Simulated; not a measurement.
## Optical spectrum of ZnCl2 (model structure), level by level

How far do the settings move the optical read-outs of ZnCl2 (model structure)? The structure is a model built here, which may or may not match a known phase.

Program: an electronic-structure code. Level of theory: DFT, PBE, plane-wave PAW, default files, scalar-relativistic, independent-particle optical response without local fields. Results are calculated unless marked as measured.

This is a report of a sequence of runs, with most program output left out.

### Step 1. Set-up

The cell holds 3 atoms: 1 Zn and 2 Cl. Cell: a = 3.845 Å, b = 3.845 Å, c = 29.223 Å, α = 90.0°, β = 90.0°, γ = 90.0°. All Cd replaced by Zn in a single layer of CdCl2. Vacuum lies along c. The height across the vacuum is the one that the program set for its solve, not the one typed.

### Step 2. Relaxation

Spectra hang on bond lengths, so the cell is first brought to its minimum.

This step: DFT, PBE, plane-wave PAW, default files, scalar-relativistic, relaxation.

input.yaml reads:

```yaml
crystal:
  lattice:
    - [3.84510414, 0.0, 0.0]
    - [0.0, 3.84510414, 0.0]
    - [0.0, 0.0, 18.87485745]
  atoms:
    - { symbol: Zn, position: [0.0, 0.0, 0.5] }
    - { symbol: Cl, position: [0.5, 0.0, 0.42817726] }
    - { symbol: Cl, position: [0.0, 0.5, 0.57182274] }
  periodic: [true, true, false]
kpoints:
  mp_grid: { grid: [7, 7, 1] }
scf:
  occupations: { method: fermi_dirac, width: 0.05 }
hamiltonian:
  xc: pbe
  pseudopotentials: { kind: paw }
output:
  forces: true
  stress: true
relax:
  f_tol: 0.02
  max_steps: 50
  cell: {}
```

The run is started by

```console
> dft run input.yaml --threads 4 --pin off --max-ram 8192MiB --backend cpu --events-out ev --progress --plain --runs-dir out
```

Elapsed: 5.1 s, on 4 threads of Intel Xeon 6975P-C (Granite Rapids), shared host; peak memory 0.66 GiB; 18 s of CPU time.

With the open boundary the program solves in a cell lengthened to 29.2 Å along the normal; volumes below are of that cell.

Step by step:

| step | energy less that of the first step (eV) | largest force component (eV/Å) | volume (Å³) |
| --- | --- | --- | --- |
| 1 | 0.0000 | 0.3199 | 432.05 |
| 2 | -0.0249 | 0.1203 | 425.43 |
| 3 | -0.0374 | 0.0764 | 413.29 |
| 4 | -0.0405 | 0.0151 | 406.82 |
| 5* | -0.0395 | 0.0154 | 406.82 |

Relaxation steps marked * repeat the geometry before them on a plane-wave basis chosen anew for their cell, so energy and pressure can jump there.

The run keeps the 8 symmetry operations that it works with, so distortions that break them were not tested.

| cell as run | before | after | change |
| --- | --- | --- | --- |
| a (Å) | 3.845 | 3.731 | -3.0 % |
| b (Å) | 3.845 | 3.731 | -3.0 % |

The relaxed structure:

```xyz
3
Lattice="3.7311 0.0000 0.0000 0.0000 3.7311 0.0000 0.0000 0.0000 29.2226" Properties=species:S:1:pos:R:3
Zn    0.0000    0.0000    9.4374
Cl    1.8656    0.0000    8.0840
Cl    0.0000    1.8656   10.7909
```

The relaxation ends with a largest force component of 0.015 eV/Å.

### Step 3. Spectrum

The spectrum is a sum over vertical transitions between filled and empty bands at the fixed density, so many empty bands are needed.

This step: DFT, PBE, plane-wave PAW, default files, scalar-relativistic, independent-particle optical response without local fields.

input.yaml reads:

```yaml
crystal:
  lattice:
    - [3.7311383415, 0.0, 0.0]
    - [0.0, 3.7311383415, 0.0]
    - [0.0, 0.0, 17.71]
  atoms:
    - { symbol: Zn, position: [0.0, 0.0, 0.5] }
    - { symbol: Cl, position: [0.5, 0.0, 0.4235775731] }
    - { symbol: Cl, position: [0.0, 0.5, 0.5764224269] }
kpoints:
  mp_grid: { grid: [7, 7, 1] }
scf:
  occupations: { method: fixed }
hamiltonian:
  xc: pbe
  pseudopotentials: { kind: paw }
output:
  optics:
    e_range: [0, 20]
    de: 0.05
    sigma: 0.15
    nscf_kmesh: { grid: [14, 14, 1] }
    bands: { spectra_wanted_up_to: 20 }
```

It took 15 s on 4 threads; peak memory 1.1 GiB.

This step gave:

| Item | Value |
| --- | --- |
| static polarisability along x | 1.058 Å |
| onset (0.5 % absorbance, or the direct gap if higher) | 4.251 eV |
| strongest absorbance peak | 10.66 eV |
| peak absorbance | 15.58 % |
| least direct gap on the mesh | 4.251 eV |
| bands summed | 78 |
| spectra valid up to | 26.52 eV |
| program's estimate of the k-sum error in Im epsilon | 0.04 % |
| electrons in the f-sum | 14.40 |

The absorbance of the free sheet, E ∥ x or y has structure finer than the step of the table below, so its rows give means over 0.5 eV, whole bins alone (the curve runs from 0 to 20 eV). Peaks (eV: height): 6.10: 8.44, 8.50: 11.9, 9.60: 11.6, 10.65: 15.6, 13.15: 8.41.

Absorbance of the free sheet, E ∥ x or y against photon energy; means over each step:

photon energy (eV), absorbance of the free sheet, E ∥ x or y (%) and a bar:
```
      3.5        0.0 
      4.0        0.1 
      4.5        1.3 ###
      5.0        1.5 ###
      5.5        1.9 ####
      6.0        5.9 #############
      6.5        4.5 ##########
      7.0        3.2 #######
      7.5        5.5 ############
      8.0        8.5 ###################
      8.5       11.1 #########################
      9.0        7.3 ################
      9.5       10.5 #######################
     10.0        9.4 #####################
     10.5       13.4 ##############################
     11.0       13.0 #############################
     11.5        9.8 ######################
     12.0        6.5 ##############
     12.5        6.7 ###############
     13.0        8.1 ##################
     13.5        6.5 ###############
     14.0        5.2 ############
     14.5        4.8 ###########
     15.0        4.1 #########
     15.5        4.0 #########
     16.0        3.8 ########
     16.5        3.8 ########
     17.0        3.8 #########
     17.5        4.1 #########
     18.0        3.6 ########
     18.5        3.5 ########
     19.0        3.1 #######
     19.5        2.9 #######
```

### Step 4. Spin-orbit coupling

Does spin-orbit coupling matter here? It needs spinor wave functions, so it costs several times more.

This step: DFT, PBE, plane-wave PAW, default files, with spin-orbit coupling, independent-particle optical response without local fields.

input.yaml: that of step 3 with these lines changed.

```diff
@@ -15,3 +15,6 @@
   xc: pbe
-  pseudopotentials: { kind: paw }
+  pseudopotentials: { kind: paw_fr }
+magnetization:
+  noncollinear: true
+  spin_orbit: true
 output:
```

Elapsed: 1.7 min, on 4 threads; peak memory 2.4 GiB.

This step gave:

| Property | Result |
| --- | --- |
| onset (0.5 % absorbance, or the direct gap if higher) | 4.220 eV |
| strongest absorbance peak | 10.67 eV |
| peak absorbance | 15.53 % |
| least direct gap on the mesh | 4.220 eV |
| bands summed | 154 |
| spectra valid up to | 26.11 eV |
| electrons in the f-sum | 14.38 |

The absorbance of the free sheet has structure finer than the step of the table below, so its rows give means over 1 eV, whole bins alone (the curve runs from 0 to 20 eV). Peaks (eV: height): base run 6.1: 8.44, 8.5: 11.9, 9.6: 11.6, 10.7: 15.6, 13.2: 8.41; spin-orbit coupling 6.1: 8.37, 8.5: 11.8, 9.6: 11.5, 10.7: 15.5, 13.2: 8.41.

The runs together. The absorbance of the free sheet by photon energy; means over each step:

| photon energy (eV) | base run (%) | spin-orbit coupling (%) |
| --- | --- | --- |
| 3 | 0 | 0 |
| 4 | 0.350 | 0.355 |
| 5 | 1.50 | 1.50 |
| 6 | 4.84 | 4.84 |
| 7 | 3.72 | 3.72 |
| 8 | 8.61 | 8.62 |
| 9 | 8.82 | 8.83 |
| 10 | 10.4 | 10.4 |
| 11 | 12.9 | 12.9 |
| 12 | 6.94 | 6.97 |
| 13 | 7.65 | 7.64 |
| 14 | 5.32 | 5.31 |
| 15 | 4.17 | 4.18 |
| 16 | 3.84 | 3.84 |
| 17 | 3.83 | 3.83 |
| 18 | 3.75 | 3.75 |
| 19 | 3.18 | 3.19 |

The static polarisability stays at 1.06 Å, the least direct gap goes from 4.25 to 4.22 eV, the onset goes from 4.25 to 4.22 eV and the strongest peak stays at 10.7 eV, at 6.7 times the base run's time.

### Step 5. Line width, 0.2 eV

Only the lines' width or shape changes, not the transitions.

This step: DFT, PBE, plane-wave PAW, default files, scalar-relativistic, independent-particle optical response without local fields.

input.yaml: that of step 4 with these lines changed.

```diff
@@ -15,6 +15,3 @@
   xc: pbe
-  pseudopotentials: { kind: paw_fr }
-magnetization:
-  noncollinear: true
-  spin_orbit: true
+  pseudopotentials: { kind: paw }
 output:
@@ -23,3 +20,3 @@
     de: 0.05
-    sigma: 0.15
+    sigma: 0.2
     nscf_kmesh: { grid: [14, 14, 1] }
```

Elapsed: 15 s, on 4 threads; peak memory 1.1 GiB.

Numbers from this step:

- onset (0.5 % absorbance, or the direct gap if higher): 4.251 eV
- strongest absorbance peak: 10.68 eV
- peak absorbance: 15.02 %
- least direct gap on the mesh: 4.251 eV
- bands summed: 78
- spectra valid up to: 26.39 eV
- program's estimate of the k-sum error in Im epsilon: 0.76 %
- electrons in the f-sum: 14.40

The absorbance of the free sheet has structure finer than the step of the table below, so its rows give means over 0.5 eV, whole bins alone (the curve runs from 0 to 20 eV). Peaks (eV: height): base run 6.10: 8.44, 8.50: 11.9, 9.60: 11.6, 10.65: 15.6, 13.15: 8.41; line width, 0.2 eV 6.15: 7.60, 8.50: 11.5, 9.60: 11.1, 10.70: 15.0, 13.10: 8.17.

The runs together. Absorbance of the free sheet against photon energy; means over each step:

| photon energy (eV) | base run (%) | line width, 0.2 eV (%) |
| --- | --- | --- |
| 3.5 | 0 | 2.3e-5 |
| 4.0 | 0.119 | 0.162 |
| 4.5 | 1.28 | 1.24 |
| 5.0 | 1.51 | 1.50 |
| 5.5 | 1.87 | 1.93 |
| 6.0 | 5.94 | 5.79 |
| 6.5 | 4.51 | 4.59 |
| 7.0 | 3.17 | 3.26 |
| 7.5 | 5.48 | 5.47 |
| 8.0 | 8.47 | 8.50 |
| 8.5 | 11.1 | 10.9 |
| 9.0 | 7.30 | 7.59 |
| 9.5 | 10.5 | 10.3 |
| 10.0 | 9.36 | 9.55 |
| 10.5 | 13.4 | 13.3 |
| 11.0 | 13.0 | 13.0 |
| 11.5 | 9.77 | 9.76 |
| 12.0 | 6.47 | 6.55 |
| 12.5 | 6.69 | 6.71 |
| 13.0 | 8.08 | 8.01 |
| 13.5 | 6.53 | 6.54 |
| 14.0 | 5.16 | 5.19 |
| 14.5 | 4.82 | 4.83 |
| 15.0 | 4.05 | 4.07 |
| 15.5 | 4.05 | 4.03 |
| 16.0 | 3.77 | 3.78 |
| 16.5 | 3.78 | 3.78 |
| 17.0 | 3.83 | 3.83 |
| 17.5 | 4.13 | 4.10 |
| 18.0 | 3.58 | 3.60 |
| 18.5 | 3.45 | 3.44 |
| 19.0 | 3.13 | 3.14 |
| 19.5 | 2.94 | 2.97 |

The static polarisability stays at 1.06 Å, the least direct gap stays at 4.25 eV, the onset stays at 4.25 eV and the strongest peak stays at 10.7 eV, at about the same cost.

### Step 6. Another setting tried

In this try the input is made faulty on purpose, to show what that does.

input.yaml: that of step 5 with these lines changed.

```diff
@@ -13,2 +13,3 @@
   occupations: { method: fixed }
+  max_iter: 60
 hamiltonian:
@@ -18,5 +19,5 @@
   optics:
-    e_range: [0, 20]
+    e_range: [-5, 10]
     de: 0.05
-    sigma: 0.2
+    sigma: 0.15
     nscf_kmesh: { grid: [14, 14, 1] }
```

The job ended after 0.04 s (4 threads; peak memory 0.088 GiB).

The run ended with an error.

The program's message: “Error: invalid value for `output.optics.e_range`: [-5, 10] eV must have 0 ≤ e_min (photon energies)”

The change that led to it: output.optics.e_range = [-5, 10].

The cure is to go back to the base run's input.

### Step 7. Coarser mesh, 6×6×1

The spectrum is a sum over the zone, so the mesh is the first thing to converge.

input.yaml, the sections that differ from step 6:

```yaml
scf:
  occupations: { method: fixed }
output:
  optics:
    e_range: [0, 20]
    de: 0.05
    sigma: 0.15
    nscf_kmesh: { grid: [6, 6, 1] }
    bands: { spectra_wanted_up_to: 20 }
# crystal, kpoints, hamiltonian: as in step 6
```

The job ended after 6 s (4 threads; peak memory 0.92 GiB).

Numbers from this step:

| Property | Result |
| --- | --- |
| strongest absorbance peak | 10.66 eV |
| peak absorbance | 15.58 % |
| spectra valid up to | 26.61 eV |
| program's estimate of the k-sum error in Im epsilon | 0.06 % |

The absorbance of the free sheet has structure finer than the step of the table below, so its rows give means over 0.5 eV, whole bins alone (the curve runs from 0 to 20 eV). Peaks (eV: height): base run 6.10: 8.44, 8.50: 11.9, 9.60: 11.6, 10.65: 15.6, 13.15: 8.41; coarser mesh, 6×6×1 6.10: 8.44, 8.50: 11.8, 9.60: 11.6, 10.65: 15.6, 13.15: 8.41.

The runs together. Table of absorbance of the free sheet by photon energy; means over each step:

| photon energy (eV) | base run (%) | coarser mesh, 6×6×1 (%) |
| --- | --- | --- |
| 3.5 | 0 | 0 |
| 4.0 | 0.119 | 0.119 |
| 4.5 | 1.28 | 1.28 |
| 5.0 | 1.51 | 1.51 |
| 5.5 | 1.87 | 1.87 |
| 6.0 | 5.94 | 5.94 |
| 6.5 | 4.51 | 4.51 |
| 7.0 | 3.17 | 3.17 |
| 7.5 | 5.48 | 5.48 |
| 8.0 | 8.47 | 8.47 |
| 8.5 | 11.1 | 11.1 |
| 9.0 | 7.30 | 7.31 |
| 9.5 | 10.5 | 10.5 |
| 10.0 | 9.36 | 9.36 |
| 10.5 | 13.4 | 13.4 |
| 11.0 | 13.0 | 13.0 |
| 11.5 | 9.77 | 9.77 |
| 12.0 | 6.47 | 6.47 |
| 12.5 | 6.69 | 6.69 |
| 13.0 | 8.08 | 8.08 |
| 13.5 | 6.53 | 6.53 |
| 14.0 | 5.16 | 5.17 |
| 14.5 | 4.82 | 4.82 |
| 15.0 | 4.05 | 4.05 |
| 15.5 | 4.05 | 4.05 |
| 16.0 | 3.77 | 3.76 |
| 16.5 | 3.78 | 3.78 |
| 17.0 | 3.83 | 3.83 |
| 17.5 | 4.13 | 4.13 |
| 18.0 | 3.58 | 3.58 |
| 18.5 | 3.45 | 3.45 |
| 19.0 | 3.13 | 3.13 |
| 19.5 | 2.94 | 2.94 |

The static polarisability stays at 1.06 Å, the least direct gap stays at 4.25 eV, the onset stays at 4.25 eV and the strongest peak stays at 10.7 eV, in 39 % of the base run's time.

### Step 8. Functional PBEsol

Another local or semilocal functional on the same cell shows how much of the result is the choice of functional.

This step: DFT, PBEsol, plane-wave PAW, default files, scalar-relativistic, independent-particle optical response without local fields.

input.yaml: that of step 7 with these lines changed.

```diff
@@ -14,3 +14,3 @@
 hamiltonian:
-  xc: pbe
+  xc: pbesol
   pseudopotentials: { kind: paw }
@@ -21,3 +21,3 @@
     sigma: 0.15
-    nscf_kmesh: { grid: [6, 6, 1] }
+    nscf_kmesh: { grid: [14, 14, 1] }
     bands: { spectra_wanted_up_to: 20 }
```

Run time: 15 s. Hardware: 4 threads; peak memory 1.1 GiB; 59 s of CPU time.

Numbers from this step:

| Item | Value |
| --- | --- |
| static polarisability along x | 1.083 Å |
| onset (0.5 % absorbance, or the direct gap if higher) | 4.175 eV |
| strongest absorbance peak | 10.57 eV |
| peak absorbance | 15.56 % |
| least direct gap on the mesh | 4.175 eV |
| spectra valid up to | 26.52 eV |
| program's estimate of the k-sum error in Im epsilon | 0.05 % |
| electrons in the f-sum | 14.42 |

The absorbance of the free sheet has structure finer than the step of the table below, so its rows give means over 0.5 eV, whole bins alone (the curve runs from 0 to 20 eV). Peaks (eV: height): base run 6.10: 8.44, 8.50: 11.9, 9.60: 11.6, 10.65: 15.6, 13.15: 8.41; functional PBEsol 6.05: 8.62, 8.40: 12.1, 9.50: 11.2, 10.55: 15.5, 12.80: 8.31.

The runs together. Absorbance of the free sheet against photon energy; means over each step:

| photon energy (eV) | base run (%) | functional PBEsol (%) |
| --- | --- | --- |
| 3.5 | 0 | 0 |
| 4.0 | 0.119 | 0.256 |
| 4.5 | 1.28 | 1.39 |
| 5.0 | 1.51 | 1.53 |
| 5.5 | 1.87 | 2.00 |
| 6.0 | 5.94 | 6.51 |
| 6.5 | 4.51 | 4.14 |
| 7.0 | 3.17 | 3.37 |
| 7.5 | 5.48 | 5.83 |
| 8.0 | 8.47 | 9.43 |
| 8.5 | 11.1 | 11.1 |
| 9.0 | 7.30 | 7.62 |
| 9.5 | 10.5 | 10.3 |
| 10.0 | 9.36 | 9.70 |
| 10.5 | 13.4 | 14.2 |
| 11.0 | 13.0 | 12.2 |
| 11.5 | 9.77 | 9.01 |
| 12.0 | 6.47 | 6.26 |
| 12.5 | 6.69 | 6.81 |
| 13.0 | 8.08 | 8.10 |
| 13.5 | 6.53 | 6.12 |
| 14.0 | 5.16 | 4.93 |
| 14.5 | 4.82 | 4.72 |
| 15.0 | 4.05 | 3.99 |
| 15.5 | 4.05 | 3.94 |
| 16.0 | 3.77 | 3.64 |
| 16.5 | 3.78 | 3.73 |
| 17.0 | 3.83 | 3.79 |
| 17.5 | 4.13 | 4.03 |
| 18.0 | 3.58 | 3.56 |
| 18.5 | 3.45 | 3.44 |
| 19.0 | 3.13 | 3.04 |
| 19.5 | 2.94 | 2.94 |

The static polarisability goes from 1.06 to 1.08 Å, the least direct gap goes from 4.25 to 4.17 eV, the onset goes from 4.25 to 4.17 eV and the strongest peak goes from 10.7 to 10.6 eV, at about the same cost.

### Step 9. Runs side by side

Missteps, static runs and runs along another axis are left out of this table.

Times are for 4 threads of Intel Xeon 6975P-C (Granite Rapids), shared host. The runs compared:

| no. | run | static polarisability along x (Å) | onset (0.5 % absorbance, or the direct gap if higher) (eV) | strongest absorbance peak (eV) | time | memory (GiB) |
| --- | --- | --- | --- | --- | --- | --- |
| 1 | spectrum | 1.058 | 4.251 | 10.66 | 15 s | 1.1 |
| 2 | spin-orbit coupling | 1.058 | 4.220 | 10.67 | 1.7 min | 2.4 |
| 3 | line width, 0.2 eV | 1.058 | 4.251 | 10.68 | 15 s | 1.1 |
| 4 | coarser mesh, 6×6×1 | 1.058 | 4.251 | 10.66 | 6 s | 0.92 |
| 5 | functional PBEsol | 1.083 | 4.175 | 10.57 | 15 s | 1.1 |

### Step 10. Summary of results

- static polarisability along x: 1.06 Å
- onset (0.5 % absorbance, or the direct gap if higher): 4.25 eV
- strongest absorbance peak: 10.7 eV
- peak absorbance: 15.6 %

In words: The static polarisability, missteps apart, moves most in “functional PBEsol” (+2 %). It changes by under 1 % in “spin-orbit coupling”, “line width, 0.2 eV” and “coarser mesh, 6×6×1”. In the base run the highest peak of the absorbance is 15.6 % of normally incident light, at 10.66 eV (E ∥ x, up to 20 eV). Across the runs of step 9 the static polarisability along x runs from 1.06 Å (coarser mesh, 6×6×1) to 1.08 Å (functional PBEsol), while the wall time spans a factor of 17. Excitons and phonon-assisted transitions are missing, and so are local fields; PBE gaps are as a rule too small, which pulls the onset down and the polarisability up. In the base run ε includes the program's bounded estimate of what the bands above those summed add. In the base run the cell is 17.7 Å high, and the in-plane polarisability is (ε − 1) times that height over 4π; a run in another cell uses its own height.

[Logs are printed without paths, hosts, clocks, repeated set-up lines and the standing remarks that a program may print on its own settings, such as how far it seeks lower states.]

[Hosts, paths, dates, database ids (printed as entryN), source tags and the programs' standing remarks are cut or masked in the printed files.]
